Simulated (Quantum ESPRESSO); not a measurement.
# Grüneisen parameters and expansion of BeSe (F-43m), part 5 of 8

Which modes of BeSe drive its thermal expansion?

Measurements to reproduce:
- bulk modulus 92 GPa near room temperature (given in “High-Throughput Prediction of Finite-Temperature Properties using the Quasi-Harmonic Approximation”, 2016, arXiv:1603.06924)

Quantum ESPRESSO 7.5; DFT LDA, scalar-relativistic, plane waves, GBRV ultrasoft pseudopotentials.

So far. Step 4 (Ground state at this cell): On a basis chosen for the relaxed cell the pressure is 0.004 GPa, small enough for phonons. Step 5 (Zone-centre response): The Born charges sum to zero within 0.011 e; the rest is removed before use. Acoustic frequencies in this log differ from zero by the error of the sum rule, which ph.x does not impose.

The database entry behind the starting cell differs from later determinations by our own check (about 1.3 % short), so it need not match the best structure at ambient conditions.

## Step 6: A displaced supercell

One atom (for the harmonic constants) or a pair of atoms (for the cubic ones) is moved by a few hundredths of an ångström; the forces on all atoms give a column of force constants. The threshold is tight because the forces are small.

System of this step: BeSe. The structure is monoclinic, space group Cm (No. 8). Conventional cell: a = 12.454 Å, b = 7.191 Å, c = 7.191 Å, α = 90.00°, β = 125.26°, γ = 90.00°. Be has 4 Se at 2.20 to 2.22 Å nearest. Nearest to Be lie 4 Se at 2.19 to 2.20 Å. Nearest to Be lie 4 Se at 2.20 Å. Be has 4 Se at 2.20 Å nearest. Farther neighbours and most contacts between anions are not listed.

File disp-00002.in:

```
&CONTROL
  calculation = 'scf'
  prefix      = 'x'
  outdir      = './tmp'
  pseudo_dir  = './pseudo'
  tprnfor     = .true.
  disk_io     = 'none'
/
&SYSTEM
  ibrav       = 0
  nat         = 16
  ntyp        = 2
  ecutwfc     = 45.0
  ecutrho     = 270.0
  occupations = 'fixed'
  nbnd        = 42
/
&ELECTRONS
  conv_thr         = 1.0d-11
  mixing_beta      = 0.7
  electron_maxstep = 100
/
ATOMIC_SPECIES
 Be      9.0122  Be.upf
 Se     78.9710  Se.upf
CELL_PARAMETERS angstrom
     0.000000000    5.084492990    5.084492990
     5.084492990    0.000000000    5.084492990
     5.084492990    5.084492990    0.000000000
ATOMIC_POSITIONS crystal
 Be     0.000000000   0.000000000   0.000000000
 Be     0.500000000   0.000000000   0.000000000
 Be     0.000000000   0.500000000   0.000000000
 Be     0.500000000   0.500000000   0.000000000
 Be     0.000000000   0.000000000   0.500000000
 Be     0.500000000   0.000000000   0.500000000
 Be     0.000000000   0.500000000   0.500000000
 Be     0.500000000   0.500000000   0.500000000
 Se     0.127781425   0.125000000   0.125000000
 Se     0.625000000   0.125000000   0.125000000
 Se     0.125000000   0.625000000   0.125000000
 Se     0.625000000   0.625000000   0.125000000
 Se     0.125000000   0.125000000   0.625000000
 Se     0.625000000   0.125000000   0.625000000
 Se     0.125000000   0.625000000   0.625000000
 Se     0.625000000   0.625000000   0.625000000
K_POINTS automatic
 4 4 4 0 0 0
```

Command:

```bash
$ OMP_NUM_THREADS=1 mpirun -n 4 pw.x -nk 4 -in disp-00002.in > disp-00002.out
```

What it wrote:

```text
[banner, memory and clock lines left out]
Program PWSCF v.7.5

     Message from routine setup:
     using ibrav=0 with symmetry is DISCOURAGED, use correct ibrav instead

     G-vector sticks info

     bravais-lattice index     =            0
     lattice parameter (alat)  =      13.5882  a.u.
     unit-cell volume          =    1774.0651 (a.u.)^3
     number of atoms/cell      =           16
     number of atomic types    =            2
     number of electrons       =        80.00
     number of Kohn-Sham states=           42
     kinetic-energy cutoff     =      45.0000  Ry
     charge density cutoff     =     270.0000  Ry
     scf convergence threshold =      1.0E-11
     mixing beta               =       0.7000
     number of iterations used =            8  plain     mixing
     Exchange-correlation= SLA  PZ   NOGX NOGC
                           (   1   1   0   0   0   0   0)

     celldm(1)=  13.588187  celldm(2)=   0.000000  celldm(3)=   0.000000
     celldm(4)=   0.000000  celldm(5)=   0.000000  celldm(6)=   0.000000

     crystal axes: (cart. coord. in units of alat)
               a(1) = (   0.000000   0.707107   0.707107 )
               a(2) = (   0.707107   0.000000   0.707107 )
               a(3) = (   0.707107   0.707107   0.000000 )

     reciprocal axes: (cart. coord. in units 2 pi/alat)
               b(1) = ( -0.707107  0.707107  0.707107 )
               b(2) = (  0.707107 -0.707107  0.707107 )
               b(3) = (  0.707107  0.707107 -0.707107 )

     PseudoPot. # 1 for Be read from file:
     ./pseudo/Be.upf
     Pseudo is Ultrasoft, Zval =  4.0
     Using radial grid of  769 points,  6 beta functions with:
                l(1) =   0
                l(2) =   0
                l(3) =   0
                l(4) =   1
                l(5) =   1
                l(6) =   2
     Q(r) pseudized with 10 coefficients,  rinner =    1.000   1.000   1.000
                                                       1.000   1.000

     PseudoPot. # 2 for Se read from file:
     ./pseudo/Se.upf
     Pseudo is Ultrasoft + core correction, Zval =  6.0
     Using radial grid of  877 points,  6 beta functions with:
                l(1) =   0
                l(2) =   0
                l(3) =   1
                l(4) =   1
                l(5) =   2
                l(6) =   2
     Q(r) pseudized with  8 coefficients,  rinner =    1.300   1.300   1.300
                                                       1.300   1.300

     atomic species   valence    mass     pseudopotential
     Be                4.00     9.01220     Be( 1.00)
     Se                6.00    78.97100     Se( 1.00)

      2 Sym. Ops. (no inversion) found

   Cartesian axes

     site n.     atom                  positions (alat units)
         1        Be     tau(   1) = (   0.0000000   0.0000000   0.0000000  )
         2        Be     tau(   2) = (   0.0000000   0.3535534   0.3535534  )
         3        Be     tau(   3) = (   0.3535534   0.0000000   0.3535534  )
         4        Be     tau(   4) = (   0.3535534   0.3535534   0.7071068  )
         5        Be     tau(   5) = (   0.3535534   0.3535534   0.0000000  )
         6        Be     tau(   6) = (   0.3535534   0.7071068   0.3535534  )
         7        Be     tau(   7) = (   0.7071068   0.3535534   0.3535534  )
         8        Be     tau(   8) = (   0.7071068   0.7071068   0.7071068  )
         9        Se     tau(   9) = (   0.1767767   0.1787435   0.1787435  )
        10        Se     tau(  10) = (   0.1767767   0.5303301   0.5303301  )
        11        Se     tau(  11) = (   0.5303301   0.1767767   0.5303301  )
        12        Se     tau(  12) = (   0.5303301   0.5303301   0.8838835  )
        13        Se     tau(  13) = (   0.5303301   0.5303301   0.1767767  )
        14        Se     tau(  14) = (   0.5303301   0.8838835   0.5303301  )
        15        Se     tau(  15) = (   0.8838835   0.5303301   0.5303301  )
        16        Se     tau(  16) = (   0.8838835   0.8838835   0.8838835  )

     number of k points=    24
                       cart. coord. in units 2pi/alat
        k(    1) = (   0.0000000   0.0000000   0.0000000), wk =   0.0312500
        k(    2) = (   0.1767767   0.1767767  -0.1767767), wk =   0.1250000
        k(    3) = (  -0.3535534  -0.3535534   0.3535534), wk =   0.0625000
        k(    4) = (   0.3535534   0.0000000   0.0000000), wk =   0.0625000
        k(    5) = (  -0.1767767  -0.5303301   0.5303301), wk =   0.1250000
        k(    6) = (   0.0000000  -0.3535534   0.3535534), wk =   0.0625000
        k(    7) = (  -0.7071068   0.0000000   0.0000000), wk =   0.0312500
        k(    8) = (  -0.7071068   0.3535534   0.0000000), wk =   0.1250000
        k(    9) = (  -0.1767767   0.1767767   0.1767767), wk =   0.0625000
        k(   10) = (   0.1767767   0.1767767   0.1767767), wk =   0.0625000
        k(   11) = (   0.3535534  -0.3535534  -0.3535534), wk =   0.0312500
        k(   12) = (  -0.3535534  -0.3535534  -0.3535534), wk =   0.0312500
        k(   13) = (   0.0000000   0.3535534   0.0000000), wk =   0.1250000
        k(   14) = (   0.1767767  -0.5303301  -0.5303301), wk =   0.0625000
        k(   15) = (  -0.5303301  -0.1767767  -0.5303301), wk =   0.1250000
        k(   16) = (   0.5303301   0.1767767  -0.5303301), wk =   0.1250000
        k(   17) = (  -0.5303301   0.1767767   0.5303301), wk =   0.1250000
        k(   18) = (   0.5303301  -0.1767767   0.5303301), wk =   0.1250000
        k(   19) = (  -0.1767767  -0.5303301  -0.5303301), wk =   0.0625000
        k(   20) = (   0.0000000  -0.3535534  -0.3535534), wk =   0.0625000
        k(   21) = (  -0.3535534   0.0000000  -0.3535534), wk =   0.1250000
        k(   22) = (   0.3535534   0.0000000  -0.3535534), wk =   0.1250000
        k(   23) = (   0.0000000  -0.7071068   0.0000000), wk =   0.0625000
        k(   24) = (   0.3535534  -0.7071068  -0.0000000), wk =   0.0625000

     Dense  grid:   133019 G-vectors     FFT dimensions: (  72,  72,  72)

     Smooth grid:    72257 G-vectors     FFT dimensions: (  60,  60,  60)

     Initial potential from superposition of free atoms

     starting charge      79.9983, renormalised to      80.0000
     Starting wfcs are   72 randomized atomic wfcs

     per-process dynamical memory:   143.9 Mb

     Self-consistent Calculation

     iteration #  1     ecut=    45.00 Ry     beta= 0.70
     Davidson diagonalization with overlap
     ethr =  1.00E-02,  avg # of iterations =  2.0

     Threshold (ethr) on eigenvalues was too large:
     Diagonalizing with lowered threshold

     Davidson diagonalization with overlap
     ethr =  3.36E-04,  avg # of iterations =  1.9

[...]
estimated scf accuracy    <       0.00004649 Ry

     iteration #  6     ecut=    45.00 Ry     beta= 0.70
     Davidson diagonalization with overlap
     ethr =  5.81E-08,  avg # of iterations =  2.0

     total energy              =    -570.42220147 Ry
     estimated scf accuracy    <       0.00000041 Ry

     iteration #  7     ecut=    45.00 Ry     beta= 0.70
     Davidson diagonalization with overlap
     ethr =  5.07E-10,  avg # of iterations = 10.9

     total energy              =    -570.42220331 Ry
     estimated scf accuracy    <       0.00000015 Ry

     iteration #  8     ecut=    45.00 Ry     beta= 0.70
     Davidson diagonalization with overlap
     ethr =  1.90E-10,  avg # of iterations =  2.3

     total energy              =    -570.42220332 Ry
     estimated scf accuracy    <       0.00000003 Ry

     iteration #  9     ecut=    45.00 Ry     beta= 0.70
     Davidson diagonalization with overlap
     ethr =  4.35E-11,  avg # of iterations =  5.8

     total energy              =    -570.42220333 Ry
     estimated scf accuracy    <          1.1E-09 Ry

     iteration # 10     ecut=    45.00 Ry     beta= 0.70
     Davidson diagonalization with overlap
     ethr =  1.32E-12,  avg # of iterations =  9.0

     total energy              =    -570.42220334 Ry
     estimated scf accuracy    <          7.7E-10 Ry

     iteration # 11     ecut=    45.00 Ry     beta= 0.70
     Davidson diagonalization with overlap
     ethr =  9.62E-13,  avg # of iterations =  2.0

     total energy              =    -570.42220334 Ry
     estimated scf accuracy    <          5.1E-11 Ry

     iteration # 12     ecut=    45.00 Ry     beta= 0.70
     Davidson diagonalization with overlap
     ethr =  1.00E-13,  avg # of iterations =  5.3

     End of self-consistent calculation

          k = 0.0000 0.0000 0.0000 (  9185 PWs)   bands (ev):

   -92.2953 -92.2813 -92.2809 -92.2809 -92.2807 -92.2806 -92.2801 -92.2659
    -8.4722  -7.0520  -7.0518  -7.0517  -7.0517  -6.5684  -6.5683  -6.5683
    -0.3572  -0.3538  -0.3538  -0.3504   0.3460   0.3500   0.3538   2.7930
     2.8000   2.8004   2.8004   2.8009   2.8078   4.4453   4.4588   4.4633
     4.4635   4.4637   4.4639   4.4686   4.4818   5.5886   5.5970   5.6057
     7.9885   7.9887

          k = 0.1768 0.1768-0.1768 (  9072 PWs)   bands (ev):

   -92.2953 -92.2812 -92.2809 -92.2809 -92.2806 -92.2806 -92.2800 -92.2659
    -8.3117  -7.3283  -6.9962  -6.9937  -6.9913  -6.6572  -6.6544  -6.6515
    -0.1089  -0.1044  -0.1000   0.3290   0.5865   0.5921   0.5976   2.3480
     2.3557   2.3632   2.9813   2.9859   2.9906   3.6918   3.6995   3.7070
     4.1288   4.1344   4.1396   4.2250   4.5817   4.5961   5.3650   5.3788
     8.6029   8.6063

          k =-0.3536-0.3536 0.3536 (  9030 PWs)   bands (ev):

   -92.2953 -92.2812 -92.2809 -92.2809 -92.2806 -92.2806 -92.2800 -92.2659
    -7.8736  -7.8734  -6.8452  -6.8387  -6.8377  -6.8377  -6.8368  -6.8302
     0.4827   0.4931   0.4944   0.4944   0.4956   0.5059   2.0502   2.0505
     2.4710   2.4875   2.4885   2.4885   2.4894   2.5062   3.4851   3.4945
     3.4946   3.4947   3.4949   3.5045   4.9195   4.9332   4.9353   4.9495
     9.5406   9.5485

          k = 0.3536 0.0000 0.0000 (  9069 PWs)   bands (ev):

   -92.2953 -92.2812 -92.2809 -92.2809 -92.2806 -92.2806 -92.2800 -92.2659
[...]
8.3902   9.2433

          k =-0.1768-0.5303 0.5303 (  9049 PWs)   bands (ev):

[...]
9.2735  10.0634

          k = 0.0000-0.3536 0.3536 (  9039 PWs)   bands (ev):

[...]
9.1974   9.5796

          k =-0.7071 0.0000 0.0000 (  8984 PWs)   bands (ev):

[...]
9.2283   9.2286

          k =-0.7071 0.3536 0.0000 (  8972 PWs)   bands (ev):

[...]
10.2963  10.3047

          k =-0.1768 0.1768 0.1768 (  9072 PWs)   bands (ev):

[...]
8.6057   8.6068

          k = 0.1768 0.1768 0.1768 (  9072 PWs)   bands (ev):

[...]
8.6024   8.6041

          k = 0.3536-0.3536-0.3536 (  9030 PWs)   bands (ev):

[...]
9.5443   9.5513

          k =-0.3536-0.3536-0.3536 (  9030 PWs)   bands (ev):

[...]
9.5394   9.5469

          k = 0.0000 0.3536 0.0000 (  9069 PWs)   bands (ev):

[...]
8.3903   9.2434

          k = 0.1768-0.5303-0.5303 (  9049 PWs)   bands (ev):

[...]
9.2744  10.0646

          k =-0.5303-0.1768-0.5303 (  9049 PWs)   bands (ev):

[...]
9.2719  10.0628

          k = 0.5303 0.1768-0.5303 (  9049 PWs)   bands (ev):

[...]
9.2747  10.0630

          k =-0.5303 0.1768 0.5303 (  9049 PWs)   bands (ev):

[...]
9.2754  10.0644

          k = 0.5303-0.1768 0.5303 (  9049 PWs)   bands (ev):

[...]
9.2726  10.0639

          k =-0.1768-0.5303-0.5303 (  9049 PWs)   bands (ev):

[...]
9.2730  10.0622

          k = 0.0000-0.3536-0.3536 (  9039 PWs)   bands (ev):

[...]
9.1976   9.5860

          k =-0.3536 0.0000-0.3536 (  9039 PWs)   bands (ev):

[...]
9.1947   9.5813

          k = 0.3536 0.0000-0.3536 (  9039 PWs)   bands (ev):

[...]
9.2003   9.5833

          k = 0.0000-0.7071 0.0000 (  8984 PWs)   bands (ev):

[...]
0.9447   0.9522   0.9533   0.9601   1.0796   1.0935   1.5628   1.5681
     2.0965   2.0966   2.3004   2.3101   2.3110   2.3209   2.5734   2.5740
     3.8468   3.8541   3.8614   3.8687   4.3674   4.3786   4.3787   4.3907
     9.2266   9.2304

          k = 0.3536-0.7071-0.0000 (  8972 PWs)   bands (ev):

   -92.2953 -92.2812 -92.2809 -92.2809 -92.2806 -92.2806 -92.2800 -92.2659
    -7.5259  -7.5175  -7.5172  -7.5090  -6.7072  -6.7052  -6.7050  -6.7029
     0.7906   0.7960   0.7962   0.8013   1.5995   1.6068   1.6080   1.6150
     1.7929   1.7978   1.8010   1.8063   3.2263   3.2346   3.2378   3.2428
     3.2809   3.2894   3.2900   3.3015   4.3529   4.3622   4.3640   4.3737
    10.2987  10.3039

     highest occupied, lowest unoccupied level (ev):     5.6057    7.9885

!    total energy              =    -570.42220334 Ry
     estimated scf accuracy    <          1.5E-12 Ry

     The total energy is the sum of the following terms:
     one-electron contribution =    -127.63162587 Ry
     hartree contribution      =      61.29093402 Ry
     xc contribution           =    -273.52752967 Ry
     ewald contribution        =    -230.55398182 Ry

     convergence has been achieved in  12 iterations

     Forces acting on atoms (cartesian axes, Ry/au):

     atom    1 type  1   force =     0.00142442    0.00182378    0.00182378
     atom    2 type  1   force =    -0.00159068    0.00195645    0.00195645
     atom    3 type  1   force =    -0.00001401    0.00039036    0.00037704
     atom    4 type  1   force =    -0.00000033   -0.00002815   -0.00002785
     atom    5 type  1   force =    -0.00001401    0.00037704    0.00039036
     atom    6 type  1   force =    -0.00000033   -0.00002785   -0.00002815
     atom    7 type  1   force =    -0.00002079   -0.00000702   -0.00000702
     atom    8 type  1   force =     0.00002142   -0.00000679   -0.00000679
     atom    9 type  2   force =     0.00018482   -0.00596481   -0.00596481
     atom   10 type  2   force =    -0.00000443    0.00092993    0.00092993
     atom   11 type  2   force =     0.00049621   -0.00013554    0.00043849
     atom   12 type  2   force =    -0.00048933    0.00043509   -0.00013387
     atom   13 type  2   force =     0.00049621    0.00043849   -0.00013554
     atom   14 type  2   force =    -0.00048933   -0.00013387    0.00043509
     atom   15 type  2   force =     0.00000023   -0.00005594   -0.00005594
     atom   16 type  2   force =    -0.00000009    0.00000881    0.00000881

     Total force =     0.009705     Total SCF correction =     0.000003
     Message from routine punch:
     Nothing written, as per user request (disk_io='none')
```

Run time: 2 min. Hardware: 4 MPI ranks of Intel Xeon at 2.70GHz, shared host.

This step gave:

```yaml
gap_on_the_k_mesh: 2.383 eV
```

Force by atom:

| atom | x (eV/Å) | y (eV/Å) | z (eV/Å) | size |
| --- | --- | --- | --- | --- |
| Be1 | 0.037 | 0.047 | 0.047 | 0.076 |
| Be2 | -0.041 | 0.050 | 0.050 | 0.082 |
| Be3 | 0.000 | 0.010 | 0.010 | 0.014 |
| Be4 | 0.000 | -0.001 | -0.001 | 0.001 |
| Be5 | 0.000 | 0.010 | 0.010 | 0.014 |
| Be6 | 0.000 | -0.001 | -0.001 | 0.001 |
| Be7 | -0.001 | 0.000 | 0.000 | 0.001 |
| Be8 | 0.001 | 0.000 | 0.000 | 0.001 |
| Se9 | 0.005 | -0.153 | -0.153 | 0.217 |
| Se10 | 0.000 | 0.024 | 0.024 | 0.034 |
| Se11 | 0.013 | -0.003 | 0.011 | 0.017 |
| Se12 | -0.013 | 0.011 | -0.003 | 0.017 |
| Se13 | 0.013 | 0.011 | -0.003 | 0.017 |
| Se14 | -0.013 | -0.003 | 0.011 | 0.017 |
| Se15 | 0.000 | -0.001 | -0.001 | 0.002 |
| Se16 | 0.000 | 0.000 | 0.000 | 0.000 |

At this level the gap is 2.38 eV on the k-mesh of the self-consistent run, which can miss the band edges.

## Step 7: A displaced supercell

One atom (for the harmonic constants) or a pair of atoms (for the cubic ones) is moved by a few hundredths of an ångström; the forces on all atoms give a column of force constants. The threshold is tight because the forces are small.

disp-00001.in, as its differences from disp-00002.in of step 6:

```diff
@@ -30,3 +30,3 @@
 ATOMIC_POSITIONS crystal
- Be     0.000000000   0.000000000   0.000000000
+ Be     0.002781425   0.000000000   0.000000000
  Be     0.500000000   0.000000000   0.000000000
@@ -38,3 +38,3 @@
  Be     0.500000000   0.500000000   0.500000000
- Se     0.127781425   0.125000000   0.125000000
+ Se     0.125000000   0.125000000   0.125000000
  Se     0.625000000   0.125000000   0.125000000
```

Command:

```bash
$ OMP_NUM_THREADS=1 mpirun -n 4 pw.x -nk 4 -in disp-00001.in > disp-00001.out
```

What it wrote:

```text
[banner, memory and clock lines left out]
Program PWSCF v.7.5

     Message from routine setup:
     using ibrav=0 with symmetry is DISCOURAGED, use correct ibrav instead

     G-vector sticks info

     bravais-lattice index     =            0
     lattice parameter (alat)  =      13.5882  a.u.
     unit-cell volume          =    1774.0651 (a.u.)^3
     number of atoms/cell      =           16
     number of atomic types    =            2
     number of electrons       =        80.00
[...]
atom    1 type  1   force =    -0.00020229   -0.00489488   -0.00489488
     atom    2 type  1   force =     0.00000367    0.00061539    0.00061539
     atom    3 type  1   force =     0.00029150   -0.00046492    0.00032546
[...]
atom   15 type  2   force =    -0.00002127   -0.00000753   -0.00000753
     atom   16 type  2   force =     0.00002080   -0.00000722   -0.00000722

     Total force =     0.008355     Total SCF correction =     0.000004
     Message from routine punch:
     Nothing written, as per user request (disk_io='none')
[key lines of the parts left out:]
!    total energy              =    -570.42222931 Ry
convergence has been achieved in  13 iterations
```

Elapsed: 2.1 min, on 4 MPI ranks.

(Part 5 of 8 ends here.)

[Logs are printed without paths, hosts, clocks, repeated set-up lines and the standing remarks that a program may print on its own settings, such as how far it seeks lower states.]

[Hosts, paths, dates, database ids (printed as entryN), source tags and the programs' standing remarks are cut or masked in the printed files.]

[A step with changed settings may run another functional than the one named; its input shows which.]

[Of the runs on displaced cells, only some may be shown.]
